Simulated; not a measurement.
# The valence band of BN as photoemission sees it

Wanted: projected DOS of BN, weighted into photoemission and X-ray emission spectra, at several levels of theory.

From the literature, measured:
- Band energy, LO(T) phonon-assisted indirect exciton emission line: 5.76 eV (photoluminescence; HPHT-grown crystal; 8 K; phonon-assisted exciton emission line, not the gap; lies below the indirect exciton by a phonon energy). “Spontaneous emission of color centers at 4eV in hexagonal boron nitride under hydrostatic pressure”, 2019, arxiv:1905.07985.
- Band energy, S3 emission line, indirect exciton with TO phonon emission at T point: 5.79 eV (photoluminescence, 6.22 eV excitation; as-exfoliated hBN crystal; 10 K; Phonon-assisted exciton emission line, below the indirect exciton (~5.96 eV) by a TO phonon energy; not the gap; assignment from literature). “Deep-ultraviolet electroluminescence and photocurrent generation in graphene/hBN/graphene heterostructures”, 2021, pmc:8654827.

Calculated with an electronic-structure code; DFT, PBE, plane-wave PAW, default files, scalar-relativistic, in the first sound run; inputs show where later runs differ.

Report form: the programs' logs are mostly left out.

The database entry behind the starting cell differs from later determinations by our own check (about 0.3 % short, minor phase), so it need not match the best structure at ambient conditions.

**1. Starting point**

The structure is hexagonal, space group P6_3/mmc (No. 194). Conventional cell: a = 2.498 Å, b = 2.498 Å, c = 6.636 Å, α = 90.00°, β = 90.00°, γ = 120.00°. N has 3 B at 1.44 Å nearest. Nearest to B lie 3 N at 1.44 Å. Farther neighbours and most contacts between anions are not listed.

Structure file:

```cif
data_structure
_symmetry_space_group_name_H-M 'P6_3/mmc'
_symmetry_Int_Tables_number 194
_cell_length_a 2.4982
_cell_length_b 2.4982
_cell_length_c 6.6357
_cell_angle_alpha 90.000
_cell_angle_beta 90.000
_cell_angle_gamma 120.000
_cell_volume 35.87
loop_
_atom_site_label
_atom_site_type_symbol
_atom_site_symmetry_multiplicity
_atom_site_Wyckoff_symbol
_atom_site_fract_x
_atom_site_fract_y
_atom_site_fract_z
_atom_site_occupancy
N1 N 2 d 0.66667 0.33333 0.25000 1
B1 B 2 c 0.66667 0.33333 0.75000 1
```

**2. Self-consistent run, DOS and bands**

First the ground state, then the DOS by atom and shell, which the cross sections turn into spectra. The DOS is taken on a denser mesh than the density.

input.yaml

```yaml
crystal:
  lattice:
    - [2.49824, 0.0, 0.0]
    - [-1.24912, 2.1635393048, 0.0]
    - [0.0, 0.0, 6.6357]
  atoms:
    - { symbol: "N", position: [0.6666666667, 0.3333333333, 0.25] }
    - { symbol: "N", position: [0.3333333333, 0.6666666667, 0.75] }
    - { symbol: B, position: [0.6666666667, 0.3333333333, 0.75] }
    - { symbol: B, position: [0.3333333333, 0.6666666667, 0.25] }
kpoints:
  mp_grid: { grid: [12, 12, 4] }
  band_path:
    path:
      - [[0.0, 0.0, 0.0], [0.5, 0.0, 0.0], [0.333333, 0.333333, 0.0], [0.0, 0.0, 0.0], [0.0, 0.0, 0.5], [0.5, 0.0, 0.5], [0.333333, 0.333333, 0.5], [0.0, 0.0, 0.5]]
      - [[0.5, 0.0, 0.5], [0.5, 0.0, 0.0]]
      - [[0.333333, 0.333333, 0.5], [0.333333, 0.333333, 0.0]]
    npoints: 10
scf:
  occupations: { method: fermi_dirac, width: 0.02 }
  n_extra_bands: 12
hamiltonian:
  xc: pbe
  pseudopotentials: { kind: paw }
output:
  forces: true
  stress: true
  dos:
    projected: true
    de: 0.05
    e_range: [-36, 12]
    nscf_kmesh: { grid: [24, 24, 8] }
  fatbands: true
  write_density: true
  write_potential: true
  elf: true
  volumetric_format: npy
```

Run with:

```sh
dft run input.yaml --threads 2 --pin off --max-ram 4096MiB --backend cpu --events-out ev --progress --plain --runs-dir out
```

Wall time 10 s (2 threads of AMD EPYC 7R43, shared host); peak memory 0.41 GiB.

Numbers from this step:

* free energy: -1084.8019 eV
* Fermi energy: 6.955 eV
* symmetry operations: 24
* pressure: 5.074 GPa
* gap on the k-mesh: 4.295 eV
* zero of energy: valence-band maximum
* share of occupied states in no projected shell: 0.0049 of the occupied states in the window
* gap on the path: 4.252 eV
* least direct gap on the path: 4.664 eV
* valence top on path: 0.043 eV

Electronic bands along the path, in eV, zero at the valence-band maximum; v1 is the highest filled band, c1 the lowest empty one:

```tsv
point	v4	v3	v2	v1	c1	c2
Γ	-1.32	-1.32	-1.28	-1.28	5.27	10.35
halfway	-4.60	-2.96	-2.90	-2.67	7.11	8.84
M	-4.16	-4.09	-1.45	-0.43	4.29	5.67
halfway	-5.51	-5.43	-1.01	-0.17	4.53	5.49
K	-7.15	-7.15	-0.08	-0.08	4.88	4.88
halfway	-4.08	-3.93	-3.88	-2.23	7.79	8.45
Γ	-1.32	-1.32	-1.28	-1.28	5.27	10.35
halfway	-1.31	-1.31	-1.29	-1.29	5.97	9.45
A	-1.30	-1.30	-1.30	-1.30	7.64	7.64
halfway	-3.71	-3.71	-2.93	-2.93	8.23	8.23
L	-4.12	-4.12	-0.92	-0.92	4.76	4.76
halfway	-5.47	-5.47	-0.55	-0.55	4.81	4.81
H	-7.16	-7.16	0.00	0.00	4.66	4.66
halfway	-3.91	-3.91	-3.22	-3.22	8.02	8.02
A	-1.30	-1.30	-1.30	-1.30	7.64	7.64
jump to L	-4.12	-4.12	-0.92	-0.92	4.76	4.76
halfway	-4.15	-4.10	-1.29	-0.57	4.38	5.35
M	-4.16	-4.09	-1.45	-0.43	4.29	5.67
jump to H	-7.16	-7.16	0.00	0.00	4.66	4.66
halfway	-7.15	-7.15	-0.04	-0.04	4.77	4.77
K	-7.15	-7.15	-0.08	-0.08	4.88	4.88
```

Of the projections kept (N s, N p, B s, B p, not projected), the largest for each band there; the rest of the weight can lie on other orbitals:

```tsv
point	v4	v3	v2	v1	c1	c2
Γ	N p 0.77	N p 0.77	N p 0.78	N p 0.78	not projected 0.39	B p 0.50
M	N p 0.66	N p 0.66	N p 0.78	N p 0.94	B p 0.90	B p 0.76
K	N p 0.70	N p 0.70	N p 0.96	N p 0.96	B p 0.96	B p 0.96
Γ	N p 0.77	N p 0.77	N p 0.78	N p 0.78	not projected 0.39	B p 0.50
A	N p 0.78	N p 0.78	N p 0.78	N p 0.78	not projected 0.30	not projected 0.30
L	N p 0.66	N p 0.66	N p 0.85	N p 0.85	B p 0.82	B p 0.82
```

The DOS has structure finer than the step of the table below, so its rows give means over 1 eV, whole bins alone (the curve runs from -19.3 to 14.1 eV). Peaks (eV: height): total -14.6: 2.75, -4.2: 2.78, 11.6: 3.36, 12.9: 2.55; N 2p -8.1: 1.28, -4.2: 1.80, -3.3: 1.21, -1.4: 1.26; B 2p -14.6: 1.02, -4.1: 0.877, 4.8: 1.28, 11.6: 1.60; B 2s -17.5: 0.280, 10.2: 0.435, 12.1: 0.330, 13.5: 0.484; N 2s -14.6: 1.55, 11.6: 0.346.

Table of DOS by E, zero at the valence-band maximum; means over each step; values in states/eV/cell:

```tsv
E (eV)	total	N 2p	B 2p	B 2s	N 2s
-18	0.138	0.00140	0.00841	0.0540	0.0734
-17	0.788	0.0266	0.142	0.216	0.397
-16	0.907	0.0434	0.261	0.141	0.452
-15	1.50	0.0396	0.527	0.105	0.809
-14	0.672	0.00558	0.259	0.0152	0.386
-13	0	0	0	0	0
-12	0	0	0	0	0
-11	0	0	0	0	0
-10	0	0	0	0	0
-9	0.459	0.310	0.0467	0.0918	0.00650
-8	1.34	0.864	0.243	0.188	0.0373
-7	0.817	0.532	0.119	0.123	0.0386
-6	1.08	0.683	0.228	0.122	0.0337
-5	1.50	0.943	0.420	0.0952	0.0291
-4	2.12	1.38	0.652	0.0587	0.0193
-3	1.58	1.08	0.461	0.0283	0.0103
-2	1.45	1.06	0.373	0.00881	0.00423
-1	1.19	0.984	0.200	2.6e-4	6.1e-4
0	0.457	0.431	0.0226	2.6e-5	5.3e-5
1	0	0	0	0	0
2	0	0	0	0	0
3	0	0	0	0	0
4	0.0496	0.00248	0.0442	0	4.4e-5
5	1.06	0.102	0.917	0.00229	0.00300
6	0.916	0.174	0.614	0.0277	0.0268
7	0.828	0.178	0.435	0.0456	0.0534
8	0.721	0.178	0.338	0.0428	0.0530
9	0.667	0.144	0.264	0.0744	0.0609
10	1.13	0.119	0.320	0.288	0.201
11	1.35	0.125	0.399	0.312	0.217
12	2.38	0.271	0.838	0.288	0.222
13	2.16	0.257	0.482	0.359	0.133
```

Simulated valence spectra by photon energy, shown to 13 eV, since a deeper line would dwarf them at some energies; the 100 % can be that line's tail at the edge; this run's widths, added to any smearing of the DOS itself: Gaussian 0.6 eV, Lorentzian 0.1 eV plus 0.08 an eV of depth. Table of intensity by binding energy, zero at the valence-band maximum; values in % of the maximum within 13 eV:

```tsv
binding energy (eV)	60 eV	600 eV	1486.7 eV	8047.8 eV
-1.0	2.61	3.35	3.71	2.53
-0.5	6.50	6.65	6.20	3.18
0.0	33.9	29.2	22.5	6.47
0.5	64.4	54.2	40.6	10.3
1.0	70.8	59.4	44.7	11.8
1.5	79.5	67.2	51.4	14.6
2.0	79.9	69.4	55.1	18.3
2.5	80.2	72.2	59.8	22.9
3.0	83.2	77.5	66.7	28.3
3.5	89.6	86.0	76.2	34.7
4.0	99.6	98.5	89.6	43.4
4.5	90.2	95.9	92.7	50.3
5.0	75.5	88.6	91.5	55.5
5.5	65.0	83.3	90.6	59.0
6.0	56.7	79.2	90.0	61.9
6.5	50.9	76.6	90.2	64.5
7.0	47.7	74.9	89.9	65.7
7.5	50.0	77.7	92.8	67.4
8.0	56.7	84.4	98.3	69.0
8.5	49.2	73.3	85.0	59.1
9.0	27.9	44.5	53.3	38.6
9.5	12.6	24.0	31.2	25.0
10.0	7.04	17.6	25.0	21.9
10.5	5.08	16.6	25.2	23.3
11.0	4.32	18.1	28.6	27.3
11.5	4.18	21.6	35.1	34.2
12.0	4.56	27.9	46.2	45.5
12.5	5.61	39.3	65.8	65.4
```

Maxima picked by a test of local sharpness, so broad peaks and shoulders can be missing; peaks within 0.45 eV of a curve's cut are left out. Valence peaks, by row:

```tsv
photon energy (eV)	binding energy (eV)	height (% of the maximum within 13 eV)	main shell	its share (%)
60	14.86	35.63	N 2s	72.79
60	8.063	56.96	N 2p	83.11
60	4.063	100	N 2p	88.27
60	1.713	80.74	N 2p	93.04
600	14.81	302.1	N 2s	94.64
600	8.013	84.46	N 2p	45.93
600	4.163	100	N 2p	71.93
1487	14.81	512.4	N 2s	96.06
1487	8.013	98.36	N 2s	35.99
1487	4.313	93.17	N 2p	53.26
8048	14.81	514.5	N 2s	97.15
8048	7.913	69.31	N 2s	53.47
```

Shapes are the site's partial DOS without matrix elements, which overweights lines from ligand s bands. The intensity by emission energy less the core level's binding energy, zero at the valence-band maximum; read off at these points; 7 of 8 lines; values in % of the unpolarised maximum:

```tsv
emission energy less the core level's binding energy (eV)	N K	N K, E along x	N K, E along y	N K, E along z	B K	B K, E along x	B K, E along y
-19.0	0.543	0.751	0.751	0.127	4.21	6.18	6.18
-18.0	0.995	1.42	1.42	0.152	9.63	14.2	14.2
-17.0	1.99	2.90	2.90	0.179	22.7	33.7	33.7
-16.0	2.83	4.15	4.15	0.203	39.3	58.7	58.7
-15.0	2.73	3.97	3.97	0.233	56.5	84.6	84.6
-14.0	1.77	2.52	2.52	0.272	39.9	59.7	59.7
-13.0	1.42	1.97	1.97	0.328	12.5	18.6	18.6
-12.0	1.76	2.44	2.44	0.409	5.68	8.29	8.29
-11.0	2.80	3.94	3.94	0.529	4.04	5.77	5.77
-10.0	6.37	9.19	9.19	0.719	4.71	6.66	6.66
-9.0	27.4	40.5	40.5	1.07	13.8	20.2	20.2
-8.0	53.2	78.9	78.9	1.75	31.6	46.4	46.4
-7.0	46.6	67.9	67.9	3.90	26.3	36.7	36.7
-6.0	55.8	75.1	75.1	17.3	41.0	46.5	46.5
-5.0	76.1	92.3	92.3	43.7	71.1	70.8	70.8
-4.2	98.6	114	114	67.8	98.6	98.8	98.8
-4.0	99.9	113	113	73.7	99.8	98.1	98.1
-3.0	87.5	81.5	81.5	99.6	79.8	63.5	63.5
-2.0	85.8	59.5	59.5	139	65.0	41.8	41.8
-1.0	79.1	15.8	15.8	206	37.0	10.2	10.2
-0.8	76.5	9.76	9.76	210	29.9	6.24	6.24
0.0	38.9	3.08	3.08	111	7.39	2.12	2.12
1.0	3.19	1.73	1.73	6.10	1.56	1.30	1.30
```

The broadened DOS, unweighted empty DOS by E, zero at the valence-band maximum; read off at these points:

```tsv
E (eV)	broadened DOS, unweighted empty DOS (states/eV/cell)
3.50	1.8e-4
4.00	0.0378
4.50	0.544
5.00	1.10
5.06	1.11
5.50	1.07
6.00	0.901
6.50	0.800
7.00	0.816
7.50	0.911
8.00	0.691
8.50	0.607
9.00	0.663
9.50	0.797
10.00	1.15
10.50	1.29
11.00	1.34
11.50	2.07
11.86	2.37
12.00	2.33
12.50	2.09
13.00	2.24
13.50	2.01
```

Valence density in the ac plane at fractional y = 0.333, with atoms of N and B within 0.2 Å of it. It is the smooth field of the valence electrons, not physical close to the nuclei.

Ten even steps from '0' (0.0 e/Å³) to '9' (3.7 e/Å³), each cell a mean:
```
0000000000000
0000000000000
0000000000000
1111111100111
2222222111112
2222222210122
2222222111122
1111111111111
0000000000000
0000000000000
0000000000000
0000000000000
0000000000000
0000000000000
0000000111100
1000112344321
2111124688753
2111236999974
2111135899863
1000112455432
0000001111110
0000000000000
0000000000000
0000000000000
```
Columns run along a (2.5 Å), rows up along c (6.6 Å). Atoms in or near the plane, at fractional coordinates: N at (0.67, 0.25), B at (0.67, 0.75).

Electrostatic potential energy in the ac plane at fractional y = 0.333, with atoms of N and B within 0.2 Å of it. With pseudopotentials it is smooth inside the atoms' cores, unlike the true potential.

Ten even steps from '_' (-52 eV) to '@' (10 eV), each cell a mean:
```
@@@@@@@@@@@@@@@@@@@@@@@@@@
@@@@@@@@@@@@@@@@@@@@@@@@@@
@@@@@@@@@@@@@@%%%%%%%%@@@@
@@@@@@@@@@%%%%**++++**##%%
%%%%%%%%%%##++::..__::==##
%%##########==________::**
%%%%%%%%%%##==..______--**
%%@@@@@@@@%%##++====++**%%
@@@@@@@@@@@@%%%%####%%%%@@
@@@@@@@@@@@@@@@@@@@@@@@@@@
@@@@@@@@@@@@@@@@@@@@@@@@@@
@@@@@@@@@@@@@@@@@@@@@@@@@@
@@@@@@@@@@@@@@@@@@@@@@@@@@
@@@@@@@@@@@@@@@@@@@@@@@@@@
@@@@@@@@@@@@@@@@@@@@@@@@@@
@@@@%%%%@@@@%%##++++**%%@@
%%%%%%%%%%%%++::____::==##
%%##########--________::**
%%%%####%%##==..______--**
%%%%%%%%%%%%##++====++##%%
@@@@@@@@@@@@@@@@%%%%%%@@@@
@@@@@@@@@@@@@@@@@@@@@@@@@@
@@@@@@@@@@@@@@@@@@@@@@@@@@
@@@@@@@@@@@@@@@@@@@@@@@@@@
```
Columns run along a (2.5 Å; values clipped at the 3rd and 97th percentile), rows up along c (6.6 Å). Atoms in or near the plane, at fractional coordinates: N at (0.67, 0.25), B at (0.67, 0.75).

ELF in the ac plane at fractional y = 0.333, with atoms of N and B within 0.2 Å of it. It is the smooth field of the valence electrons, not physical close to the nuclei.

Values, 24 rows by 13 columns, each cell a mean:
```
0.06 0.06 0.07 0.06 0.06 0.06 0.05 0.05 0.05 0.04 0.05 0.05 0.05
0.21 0.22 0.23 0.23 0.22 0.20 0.19 0.17 0.15 0.15 0.16 0.17 0.19
0.44 0.45 0.45 0.45 0.45 0.44 0.40 0.33 0.27 0.26 0.29 0.36 0.42
0.63 0.61 0.59 0.60 0.62 0.62 0.54 0.37 0.21 0.18 0.28 0.48 0.61
0.73 0.69 0.65 0.67 0.72 0.72 0.59 0.30 0.07 0.04 0.16 0.50 0.71
0.77 0.72 0.66 0.69 0.75 0.76 0.60 0.24 0.02 0.00 0.08 0.49 0.75
0.75 0.71 0.66 0.68 0.74 0.74 0.60 0.27 0.04 0.01 0.12 0.50 0.73
0.66 0.63 0.61 0.62 0.65 0.65 0.56 0.35 0.17 0.13 0.25 0.50 0.64
0.51 0.50 0.50 0.50 0.51 0.50 0.45 0.36 0.27 0.25 0.31 0.41 0.48
0.28 0.30 0.31 0.30 0.29 0.28 0.25 0.23 0.20 0.19 0.21 0.24 0.26
0.08 0.09 0.09 0.09 0.09 0.08 0.07 0.07 0.06 0.06 0.06 0.07 0.08
0.02 0.02 0.02 0.02 0.02 0.02 0.02 0.03 0.03 0.03 0.03 0.02 0.02
0.06 0.04 0.03 0.03 0.05 0.08 0.12 0.15 0.17 0.17 0.16 0.13 0.09
0.21 0.12 0.09 0.11 0.17 0.29 0.40 0.48 0.51 0.52 0.49 0.43 0.33
0.44 0.27 0.19 0.23 0.39 0.56 0.67 0.72 0.74 0.74 0.73 0.68 0.60
0.63 0.41 0.26 0.34 0.57 0.73 0.79 0.79 0.76 0.76 0.78 0.79 0.75
0.73 0.50 0.30 0.40 0.67 0.81 0.80 0.68 0.49 0.45 0.62 0.78 0.82
0.78 0.53 0.31 0.42 0.72 0.83 0.78 0.49 0.14 0.08 0.35 0.73 0.83
0.76 0.52 0.31 0.41 0.70 0.82 0.80 0.61 0.33 0.28 0.51 0.76 0.82
0.66 0.44 0.28 0.36 0.60 0.76 0.80 0.78 0.73 0.72 0.76 0.80 0.78
0.51 0.32 0.22 0.26 0.44 0.62 0.72 0.76 0.77 0.77 0.76 0.73 0.66
0.28 0.17 0.12 0.14 0.24 0.38 0.51 0.58 0.61 0.62 0.59 0.53 0.42
0.08 0.05 0.04 0.05 0.07 0.12 0.17 0.22 0.25 0.26 0.23 0.19 0.13
0.02 0.02 0.02 0.02 0.02 0.03 0.03 0.04 0.05 0.05 0.04 0.04 0.03
```
Columns run along a (2.5 Å), rows up along c (6.6 Å). Atoms in or near the plane, at fractional coordinates: N at (0.67, 0.25), B at (0.67, 0.75).

The spectra weight each projected shell by its atomic cross section (Dirac–Hartree–Slater) and angular factor, for unpolarised light with the analyser at 60° from the beam. Broadening, on top of any smearing of the DOS itself: a Gaussian of 0.6 eV and a Lorentzian of 0.1 eV plus 0.08 times the binding energy (full widths), Fermi edge at 20 K. Curves are cut 10 eV under the photon energy, above any shell that the free atom's threshold puts out of reach, or at the lower edge of the window: 19.3 eV at 60 eV, 19.3 eV at 600 eV, 19.3 eV at 1486.7 eV and 19.3 eV at 8047.8 eV. Dipole terms alone, which is rough above 3 keV; no background, satellites or final-state effects.

How the area divides among the shells (%):

```tsv
shell	60 eV	600 eV	1486.7 eV	8047.8 eV
N 2s	14.1	63.7	76.8	88.0
N 2p	73.6	24.8	12.4	2.6
B 2s	5.2	10.2	10.3	9.3
B 2p	7.1	1.3	0.5	0.1
```

Cross sections used, in Mb an electron:

```tsv
shell	60 eV	600 eV	1486.7 eV	8047.8 eV
N 2s	0.42	0.0060	5.8e-4	4.1e-6
N 2p	0.61	6.8e-4	2.8e-5	3.6e-8
B 2s	0.29	0.0018	1.4e-4	7.9e-7
B 2p	0.12	7.6e-5	2.4e-6	2.6e-9
```

At this lattice the functional leaves a pressure of 5.1 GPa, which widens the bands against the functional's own equilibrium.

**3. With LDA**

This step: DFT, LDA, plane-wave PAW, default files, scalar-relativistic.

The run is repeated with LDA on the same cell, to see how much the levels hang on the functional.

Edit input.yaml of step 2 so:

```diff
@@ -22,3 +22,3 @@
 hamiltonian:
-  xc: pbe
+  xc: lda
   pseudopotentials: { kind: paw }
@@ -33,5 +33 @@
   fatbands: true
-  write_density: true
-  write_potential: true
-  elf: true
-  volumetric_format: npy
```

Wall time 7.4 s (2 threads); peak memory 0.41 GiB.

Numbers from this step:

| Quantity | Value |
| --- | --- |
| free energy | -1052.6885 eV |
| Fermi energy | 6.573 eV |
| pressure | -2.941 GPa |
| gap on the k-mesh | 4.102 eV |
| share of occupied states in no projected shell | 0.0048 of the occupied states in the window |
| gap on the path | 4.055 eV |
| least direct gap on the path | 4.523 eV |
| valence top on path | 0.0473 eV |

The electronic bands at the labelled points (eV, zero at the valence-band maximum; v1 is the highest filled band, c1 the lowest empty one):

```tsv
point	v4	v3	v2	v1	c1	c2
Γ	-1.33	-1.33	-1.29	-1.29	4.95	10.06
halfway	-4.70	-2.97	-2.92	-2.69	6.79	8.66
M	-4.17	-4.10	-1.49	-0.43	4.10	5.55
halfway	-5.49	-5.42	-1.04	-0.17	4.36	5.38
K	-7.05	-7.05	-0.09	-0.09	4.75	4.75
halfway	-4.17	-3.93	-3.88	-2.24	7.46	8.29
Γ	-1.33	-1.33	-1.29	-1.29	4.95	10.06
halfway	-1.32	-1.32	-1.29	-1.29	5.67	9.19
A	-1.31	-1.31	-1.31	-1.31	7.37	7.37
halfway	-3.78	-3.78	-2.94	-2.94	8.01	8.01
L	-4.14	-4.14	-0.94	-0.94	4.59	4.59
halfway	-5.46	-5.46	-0.56	-0.56	4.66	4.66
H	-7.06	-7.06	0.00	0.00	4.52	4.52
halfway	-3.92	-3.92	-3.27	-3.27	7.83	7.83
A	-1.31	-1.31	-1.31	-1.31	7.37	7.37
jump to L	-4.14	-4.14	-0.94	-0.94	4.59	4.59
halfway	-4.16	-4.11	-1.32	-0.57	4.19	5.21
M	-4.17	-4.10	-1.49	-0.43	4.10	5.55
jump to H	-7.06	-7.06	0.00	0.00	4.52	4.52
halfway	-7.05	-7.05	-0.04	-0.04	4.64	4.64
K	-7.05	-7.05	-0.09	-0.09	4.75	4.75
```

Of the projections kept (N s, N p, B s, B p, not projected), the largest for each band there; the rest of the weight can lie on other orbitals:

```tsv
point	v4	v3	v2	v1	c1	c2
Γ	N p 0.77	N p 0.77	N p 0.78	N p 0.78	not projected 0.40	B p 0.48
M	N p 0.66	N p 0.66	N p 0.77	N p 0.94	B p 0.90	B p 0.75
K	N p 0.70	N p 0.70	N p 0.96	N p 0.96	B p 0.96	B p 0.96
Γ	N p 0.77	N p 0.77	N p 0.78	N p 0.78	not projected 0.40	B p 0.48
A	N p 0.77	N p 0.77	N p 0.77	N p 0.77	not projected 0.32	not projected 0.32
L	N p 0.66	N p 0.66	N p 0.85	N p 0.85	B p 0.81	B p 0.81
```

The two runs compared:

```tsv
quantity	this run	base run	difference
gap on the path (eV)	4.0548	4.2516	-0.197
least direct gap on the path (eV)	4.5231	4.6636	-0.140
gap on the k-mesh (eV)	4.1021	4.2946	-0.193
```

The two runs differ clearly in the gap on the path: 4.05 eV against 4.25 eV.

At this level the gap is 4.05 eV on the path.

(Part 1 of 2 ends here.)

[Logs are printed without paths, hosts, clocks, repeated set-up lines and the standing remarks that a program may print on its own settings, such as how far it seeks lower states.]

[Hosts, paths, dates, database ids (printed as entryN), source tags and the programs' standing remarks are cut or masked in the printed files.]

[Maps of the electrostatic potential energy from the program leave out the sawtooth potential of an applied field or a dipole correction, so their vacuum need not be flat; work functions include it.]

[Peak lists hold at most the 14 tallest peaks of each spectrum; further lines can be left out.]
